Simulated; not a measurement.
**MoS2 (model structure): what the settings do to the optical spectrum**

Aim: to see which settings the spectrum of MoS2 (model structure) depends on, and what each costs. The cell was made here by substitution or stacking, whether or not such a phase is known.

Calculated with an electronic-structure code; DFT, PBE, plane-wave PAW, default files, scalar-relativistic, independent-particle optical response without local fields.

Report form: the programs' logs are mostly left out.

In doubt: masses and optical values from hybrid runs of this build are listed as unsure, which bears on optical spectra.

### Step 1. The starting structure

The cell holds 3 atoms: 1 Mo and 2 S. Its edges and angles: a = 3.118 Å, b = 3.118 Å, c = 29.929 Å, α = 90.0°, β = 90.0°, γ = 120.0°. All W replaced by Mo in a single layer of WS2. Vacuum lies along c. The height across the vacuum is the one that the program set for its solve, not the one typed.

### Step 2. Relaxation

The structure was built or cut out here, so it is relaxed before any spectrum is computed.

This step: DFT, PBE, plane-wave PAW, default files, scalar-relativistic, relaxation.

File input.yaml:

```yaml
crystal:
  lattice:
    - [3.11845161, 0.0, 0.0]
    - [-1.55922581, 2.70065831, 0.0]
    - [0.0, 0.0, 19.125]
  atoms:
    - { symbol: Mo, position: [0.0, 0.0, 0.5] }
    - { symbol: S, position: [0.33333333, 0.66666667, 0.41988193] }
    - { symbol: S, position: [0.33333333, 0.66666667, 0.58011807] }
  periodic: [true, true, false]
kpoints:
  mp_grid: { grid: [10, 10, 1] }
scf:
  occupations: { method: fermi_dirac, width: 0.05 }
hamiltonian:
  xc: pbe
  pseudopotentials: { kind: paw }
output:
  forces: true
  stress: true
relax:
  f_tol: 0.02
  max_steps: 50
  cell: {}
```

Command:

```
$ dft run input.yaml --threads 4 --pin off --max-ram 8192MiB --backend cpu --events-out ev --progress --plain --runs-dir out
```

The job ended after 8.4 s (4 threads of Arm Neoverse V1, shared host; peak memory 0.49 GiB; 30 s of CPU time).

With the open boundary the program solves in a cell lengthened to 29.9 Å along the normal; volumes below are of that cell.

Relaxation path:

```tsv
step	energy less that of the first step (eV)	largest force component (eV/Å)	volume (Å³)
1	0.0000	1.0742	252.06
2	-0.0955	0.0869	262.36
3	-0.0957	0.0380	263.58
4	-0.0960	0.0021	262.88
5*	-0.0963	0.0020	262.88
```

Relaxation steps marked * repeat the geometry before them on a plane-wave basis chosen anew for their cell, so energy and pressure can jump there.

The run keeps the 12 symmetry operations that it works with, so distortions that break them were not tested.

```tsv
cell as run	before	after	change
a (Å)	3.118	3.185	+2.1 %
b (Å)	3.118	3.185	+2.1 %
```

The atoms that moved most (Å, along periodic axes as changes of fractional coordinates times the final cell, across vacuum about the mean position):

```tsv
atom	dx	dy	dz	length
S2	0.000	0.000	-0.030	0.030
S3	0.000	0.000	0.030	0.030
```

Final coordinates:

```xyz
3
Lattice="3.1847 0.0000 0.0000 -1.5923 2.7580 0.0000 0.0000 0.0000 29.9290" Properties=species:S:1:pos:R:3
Mo    0.0000    0.0000    9.5625
S     0.0000    1.8387    7.9999
S     0.0000    1.8387   11.1251
```

The relaxation ends with a largest force component of 0.0020 eV/Å.

### Step 3. Spectrum

The spectrum is a sum over vertical transitions between filled and empty bands at the fixed density, so many empty bands are needed.

This step: DFT, PBE, plane-wave PAW, default files, scalar-relativistic, independent-particle optical response without local fields.

File input.yaml:

```yaml
crystal:
  lattice:
    - [3.1846816008, 2.9e-09, 0.0]
    - [-1.5923408029, 2.7580151678, 0.0]
    - [0.0, 0.0, 18.13]
  atoms:
    - { symbol: Mo, position: [0.0, 0.0, 0.5] }
    - { symbol: S, position: [0.3333333333, 0.6666666667, 0.4138133709] }
    - { symbol: S, position: [0.3333333333, 0.6666666667, 0.5861866291] }
kpoints:
  mp_grid: { grid: [10, 10, 1] }
scf:
  occupations: { method: fixed }
hamiltonian:
  xc: pbe
  pseudopotentials: { kind: paw }
output:
  optics:
    e_range: [0, 20]
    de: 0.05
    sigma: 0.1
    nscf_kmesh: { grid: [18, 18, 1] }
    bands: { spectra_wanted_up_to: 20 }
```

Run time: 31 s. Hardware: 4 threads; peak memory 1 GiB.

This step gave:

```
static polarisability along x                         : 7.335 Å
onset (0.5 % absorbance, or the direct gap if higher) : 1.675 eV
strongest absorbance peak                             : 2.850 eV
peak absorbance                                       : 29.42 %
least direct gap on the mesh                          : 1.675 eV
bands summed                                          : 67
spectra valid up to                                   : 27.02 eV
program's estimate of the k-sum error in Im epsilon   : 0.07 %
electrons in the f-sum                                : 20.55
```

The absorbance of the free sheet, E ∥ x or y has structure finer than the step of the table below, so its rows give means over 1 eV, whole bins alone (the curve runs from 0 to 20 eV). Peaks (eV: height): 2.9: 29.4, 4.3: 18.8, 6.2: 16.3, 7.7: 9.86, 10.8: 18.6, 12.2: 14.5.

Absorbance of the free sheet, E ∥ x or y against photon energy; means over each step:

photon energy (eV), absorbance of the free sheet, E ∥ x or y (%) and a bar:
```
        1        0.0 
        2        4.3 #######
        3       18.2 ##############################
        4       16.1 ###########################
        5       14.6 ########################
        6       14.0 #######################
        7        8.9 ###############
        8        5.7 #########
        9        7.5 ############
       10       12.4 ####################
       11       15.7 ##########################
       12       12.2 ####################
       13       10.2 #################
       14        8.9 ###############
       15        7.4 ############
       16        5.6 #########
       17        3.8 ######
       18        3.2 #####
       19        2.0 ###
```

### Step 4. PBE on a coarse mesh, 8×8×1

A hybrid is affordable only on a coarse mesh and without interpolation, so the base functional is run as a yardstick in that way too.

input.yaml, the sections that differ from step 3:

```yaml
kpoints:
  mp_grid: { grid: [6, 6, 1] }
scf:
  occupations: { method: fixed }
  n_extra_bands: 16
output:
  optics:
    e_range: [0, 20]
    de: 0.05
    sigma: 0.15
    nscf_kmesh: { grid: [8, 8, 1] }
    kdotp_interpolation: "off"
    bands: scf
# crystal, hamiltonian: as in step 3
```

The job ended after 2.8 s (4 threads; peak memory 0.39 GiB).

This step gave:

```
static polarisability along x : 7.266 Å
least direct gap on the mesh  : 1.982 eV
bands summed                  : 29
spectra valid up to           : 12.12 eV
electrons in the f-sum        : 17.81
```

The sum runs over mesh points 0.28 Å⁻¹ apart with no interpolation, so peaks are partly noise of the mesh and static values carry its error.

The runs together. Table of absorbance of the free sheet by photon energy; read off at these points:

```tsv
photon energy (eV)	base run (%)	PBE on a coarse mesh, 8×8×1 (%)
1.00	0	0
1.50	0.0284	3.4e-4
2.00	4.55	11.8
2.50	10.6	8.38
2.75	25.9	28.0
2.85	29.4	26.4
3.00	20.0	20.3
3.50	16.1	15.8
3.60	16.9	11.8
4.00	13.7	10.5
4.25	17.6	26.2
4.35	18.8	23.1
4.50	16.7	16.1
5.00	15.2	10.9
5.15	17.2	17.0
5.50	11.2	12.3
6.00	15.1	12.9
6.50	9.65	11.0
7.00	10.1	9.19
7.50	8.71	8.64
8.00	3.85	4.88
8.50	4.00	5.06
9.00	8.79	7.86
9.50	9.73	5.04
10.00	10.6	6.24
10.50	16.7	20.6
10.75	18.6	17.5
11.00	16.0	15.8
11.50	12.1	9.78
12.00	12.9	14.6
12.50	10.4	-
13.00	10.3	-
13.50	9.52	-
14.00	8.95	-
14.50	8.32	-
15.00	9.14	-
15.50	6.11	-
16.00	5.30	-
16.50	4.72	-
17.00	3.81	-
17.50	3.48	-
18.00	2.97	-
18.50	2.59	-
19.00	1.80	-
19.50	1.69	-
20.00	1.90	-
```

The static polarisability goes from 7.33 to 7.27 Å and the least direct gap goes from 1.68 to 1.98 eV, in 9.2 % of the base run's time. The lines are 0.15 eV wide here and 0.1 eV there, which moves peaks by itself.

### Step 5. Hybrid HSE06

With a share of exact exchange the empty bands move up; the electron-hole attraction is still left out at this level.

This step: DFT, HSE06, plane-wave PAW, default files, scalar-relativistic, independent-particle optical response without local fields.

Edit input.yaml of step 4 so:

```diff
@@ -15,3 +15,3 @@
 hamiltonian:
-  xc: pbe
+  xc: hse06
   pseudopotentials: { kind: paw }
@@ -22,4 +22,3 @@
     sigma: 0.15
-    nscf_kmesh: { grid: [8, 8, 1] }
-    kdotp_interpolation: "off"
+    nscf_kmesh: { grid: [9, 9, 1] }
     bands: scf
```

Run time: 5.2 min. Hardware: 4 threads; peak memory 1.6 GiB; 20 min of CPU time.

Read-outs, printed or worked out from the files:

| Property | Result |
| --- | --- |
| static polarisability along x | 5.589 Å |
| least direct gap on the mesh | 2.134 eV |
| spectra valid up to | 10.24 eV |
| electrons in the f-sum | 19.99 |

The sum runs over mesh points 0.25 Å⁻¹ apart with no interpolation, so peaks are partly noise of the mesh and static values carry its error.

The runs together. Table of absorbance of the free sheet by photon energy; read off at these points:

```tsv
photon energy (eV)	yardstick (%)	hybrid HSE06 (%)
1.500	3.4e-4	0
1.750	1.09	0.00718
2.000	11.8	2.51
2.250	0.652	3.41
2.500	8.38	0.0248
2.750	28.0	4.49
3.000	20.3	11.9
3.250	14.7	10.6
3.400	18.9	21.1
3.500	15.8	26.2
3.600	11.8	29.4
3.750	6.36	23.6
4.000	10.5	12.9
4.250	26.2	11.2
4.500	16.1	12.1
4.750	14.9	9.94
5.000	10.9	21.7
5.250	17.0	19.9
5.300	17.2	20.6
5.500	12.3	18.0
5.750	13.8	8.89
6.000	12.9	15.0
6.200	16.4	25.3
6.250	15.0	23.7
6.500	11.0	7.11
6.750	11.3	7.68
7.000	9.19	18.7
7.250	7.54	16.8
7.500	8.64	17.4
7.750	5.01	12.5
8.000	4.88	6.56
8.250	6.24	12.8
8.500	5.06	7.05
8.750	7.60	9.37
9.000	7.86	7.52
9.250	8.75	8.46
9.500	5.04	3.52
9.750	9.34	6.47
10.000	6.24	5.19
10.250	21.1	-
10.350	23.6	-
10.500	20.6	-
10.750	17.5	-
11.000	15.8	-
11.250	8.00	-
11.500	9.78	-
11.750	16.1	-
12.000	14.6	-
```

Against “PBE on a coarse mesh, 8×8×1”: The static polarisability goes from 7.27 to 5.59 Å and the least direct gap goes from 1.98 to 2.13 eV, at 109 times that run's time.

### Step 6. Line width, 0.2 eV

Only the lines' width or shape changes, not the transitions.

This step: DFT, PBE, plane-wave PAW, default files, scalar-relativistic, independent-particle optical response without local fields.

Edit input.yaml of step 5 so:

```diff
@@ -10,8 +10,7 @@
 kpoints:
-  mp_grid: { grid: [6, 6, 1] }
+  mp_grid: { grid: [10, 10, 1] }
 scf:
   occupations: { method: fixed }
-  n_extra_bands: 16
 hamiltonian:
-  xc: hse06
+  xc: pbe
   pseudopotentials: { kind: paw }
@@ -21,4 +20,4 @@
     de: 0.05
-    sigma: 0.15
-    nscf_kmesh: { grid: [9, 9, 1] }
-    bands: scf
+    sigma: 0.2
+    nscf_kmesh: { grid: [18, 18, 1] }
+    bands: { spectra_wanted_up_to: 20 }
```

Run time: 27 s. Hardware: 4 threads; peak memory 0.93 GiB; 1.8 min of CPU time.

This step gave:

| Item | Value |
| --- | --- |
| static polarisability along x | 7.346 Å |
| strongest absorbance peak | 2.831 eV |
| peak absorbance | 25.58 % |
| least direct gap on the mesh | 1.675 eV |
| bands summed | 68 |
| spectra valid up to | 26.80 eV |
| program's estimate of the k-sum error in Im epsilon | 0.94 % |
| electrons in the f-sum | 20.58 |

The absorbance of the free sheet has structure finer than the step of the table below, so its rows give means over 1 eV, whole bins alone (the curve runs from 0 to 20 eV). Peaks (eV: height): base run 2.9: 29.4, 4.3: 18.8, 6.2: 16.3, 7.7: 9.86, 10.8: 18.6, 12.2: 14.5; line width, 0.2 eV 2.9: 25.5, 4.3: 17.6, 10.8: 17.6.

The runs together. The absorbance of the free sheet by photon energy; means over each step:

```tsv
photon energy (eV)	base run (%)	line width, 0.2 eV (%)
1	8.7e-4	0.0340
2	4.25	4.67
3	18.2	18.3
4	16.1	15.9
5	14.6	14.7
6	14.0	13.9
7	8.87	9.03
8	5.70	5.75
9	7.54	7.54
10	12.4	12.4
11	15.7	15.7
12	12.2	12.2
13	10.2	10.2
14	8.88	8.87
15	7.38	7.43
16	5.63	5.62
17	3.84	3.86
18	3.21	3.20
19	2.00	2.00
```

The static polarisability hardly moves (7.335 to 7.346 Å), the least direct gap stays at 1.68 eV, the onset stays at 1.68 eV and the strongest peak goes from 2.85 to 2.83 eV, at about the same cost.

### Step 7. A changed input

In this try the input is made faulty on purpose, to show what that does.

Edit input.yaml of step 6 so:

```diff
@@ -13,2 +13,4 @@
   occupations: { method: fixed }
+  max_iter: 2
+  convergence: { accept_max_iter: true }
 hamiltonian:
@@ -20,3 +22,3 @@
     de: 0.05
-    sigma: 0.2
+    sigma: 0.1
     nscf_kmesh: { grid: [18, 18, 1] }
```

It took 30 s on 4 threads; peak memory 1 GiB.

The run stopped without converging, so none of its numbers is a property of the system.

The fault put into the input: a ground state stopped after two or three iterations (scf.convergence = {"accept_max_iter": true}).

The cure is to go back to the base run's input.

### Step 8. Spin-orbit coupling

Does spin-orbit coupling matter here? It needs spinor wave functions, so it costs several times more.

This step: DFT, PBE, plane-wave PAW, default files, with spin-orbit coupling, independent-particle optical response without local fields.

Edit input.yaml of step 7 so:

```diff
@@ -13,7 +13,8 @@
   occupations: { method: fixed }
-  max_iter: 2
-  convergence: { accept_max_iter: true }
 hamiltonian:
   xc: pbe
-  pseudopotentials: { kind: paw }
+  pseudopotentials: { kind: paw_fr }
+magnetization:
+  noncollinear: true
+  spin_orbit: true
 output:
```

It took 3.5 min on 4 threads; peak memory 2.1 GiB; 13 min of CPU time.

This step gave:

```
static polarisability along x                         : 7.343 Å
onset (0.5 % absorbance, or the direct gap if higher) : 1.596 eV
strongest absorbance peak                             : 2.868 eV
peak absorbance                                       : 27.41 %
least direct gap on the mesh                          : 1.596 eV
bands summed                                          : 132
spectra valid up to                                   : 26.72 eV
program's estimate of the k-sum error in Im epsilon   : 0.07 %
electrons in the f-sum                                : 20.51
```

The absorbance of the free sheet has structure finer than the step of the table below, so its rows give means over 0.5 eV, whole bins alone (the curve runs from 0 to 20 eV). Peaks (eV: height): base run 2.85: 29.4, 4.35: 18.8, 6.25: 16.3, 7.70: 9.86, 10.75: 18.6, 12.15: 14.5; spin-orbit coupling 2.85: 27.3, 4.35: 18.6, 6.25: 16.2, 7.40: 9.61, 10.80: 18.2, 12.15: 14.4.

The runs together. The absorbance of the free sheet by photon energy; means over each step:

```tsv
photon energy (eV)	base run (%)	spin-orbit coupling (%)
1.0	0	0
1.5	0.740	0.844
2.0	4.58	4.50
2.5	13.0	13.5
3.0	19.9	19.7
3.5	14.9	14.7
4.0	15.0	15.0
4.5	16.7	16.7
5.0	15.5	15.4
5.5	12.6	12.7
6.0	14.8	14.7
6.5	11.2	11.3
7.0	8.80	8.77
7.5	9.03	8.99
8.0	4.75	4.88
8.5	4.38	4.45
9.0	8.15	8.11
9.5	9.25	9.27
10.0	11.7	11.6
10.5	17.1	17.1
11.0	16.1	16.1
11.5	12.4	12.4
12.0	12.9	12.9
12.5	10.9	11.0
13.0	10.2	10.2
13.5	9.71	9.73
14.0	8.98	8.96
14.5	7.80	7.82
15.0	7.78	7.76
15.5	6.49	6.50
16.0	5.67	5.68
16.5	4.54	4.54
17.0	3.73	3.74
17.5	3.76	3.76
18.0	3.17	3.17
18.5	2.59	2.59
19.0	1.88	1.88
19.5	1.66	1.66
```

The static polarisability hardly moves (7.335 to 7.343 Å), the least direct gap goes from 1.68 to 1.60 eV, the onset goes from 1.68 to 1.60 eV and the strongest peak goes from 2.85 to 2.87 eV, at 6.8 times the base run's time.

### Step 9. Cost and result

Missteps, static runs and runs along another axis are left out of this table.

Times are for 4 threads of Arm Neoverse V1, shared host. The runs compared:

```tsv
no.	run	static polarisability along x (Å)	least direct gap on the mesh (eV)	time	memory (GiB)
1	spectrum	7.335	1.675	31 s	1.0
2	PBE on a coarse mesh, 8×8×1 (k not converged)	7.266	1.982	2.8 s	0.39
3	hybrid HSE06 (k not converged)	5.589	2.134	5.2 min	1.6
4	line width, 0.2 eV	7.346	1.675	27 s	0.93
5	spin-orbit coupling	7.343	1.596	3.5 min	2.1
```

### Step 10. Summary of results

```json
{
 "static polarisability along x": "7.33 Å",
 "onset (0.5 % absorbance, or the direct gap if higher)": "1.68 eV",
 "strongest absorbance peak": "2.85 eV",
 "peak absorbance": "29.4 %"
}
```

In words: The static polarisability, missteps apart, moves most in “hybrid HSE06, against PBE on a coarse mesh, 8×8×1” (-23 %). It changes by under 1 % in “PBE on a coarse mesh, 8×8×1”, “line width, 0.2 eV” and “spin-orbit coupling”. Lines 0.1 eV wide carry a tail of absorption under the direct gap, past the threshold already at 1.58 eV. Across the runs of step 9 the static polarisability along x runs from 5.59 Å (hybrid HSE06 (k not converged)) to 7.35 Å (line width, 0.2 eV), while the wall time spans a factor of 109. Excitons and phonon-assisted transitions are missing, and so are local fields; PBE gaps are as a rule too small, which pulls the onset down and the polarisability up. In the base run ε includes the program's bounded estimate of what the bands above those summed add. In the base run the cell is 18.1 Å high, and the in-plane polarisability is (ε − 1) times that height over 4π; a run in another cell uses its own height.

[Logs are printed without paths, hosts, clocks, repeated set-up lines and the standing remarks that a program may print on its own settings, such as how far it seeks lower states.]

[Hosts, paths, dates, database ids (printed as entryN), source tags and the programs' standing remarks are cut or masked in the printed files.]
